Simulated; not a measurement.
Entries from a set of simulations; values are calculated unless marked as measured.

```json
{"subject": "BaS (Fm-3m) as a reference phase", "lattice_ang": [[0.0, 3.1659, 3.1659], [3.1659, 0.0, 3.1659], [3.1659, 3.1659, -0.0]], "atoms": [["Ba", 0.0, 1.0, 1.0], ["S", 0.5, 0.5, 0.5]], "method": "plane-wave PAW DFT, PBEsol; relaxation of a reference phase for chemical potentials; PAW set soft_1", "program": "unnamed code", "settings": "cutoff 420 eV, 7×7×7 k-mesh, smearing width 0.01 eV, PAW set soft 1", "cost": "1 run, 1.2 s in all on 4 threads of Intel Xeon 6975P-C (Granite Rapids), shared host (the runs of this entry)", "results": {"formation_energy_from_ba_bcc_and_s_pnnm": "-2.154 eV/atom", "volume_per_atom_start_and_end": "33.56 and 31.73 Å³", "cell_vectors_at_the_end_lengths": "4.477, 4.477, 4.477 Å"}}
```

[Logs are printed without paths, hosts, clocks, repeated set-up lines and the standing remarks that a program may print on its own settings, such as how far it seeks lower states.]

[Hosts, paths, dates, database ids (printed as entryN), source tags and the programs' standing remarks are cut or masked in the printed files.]
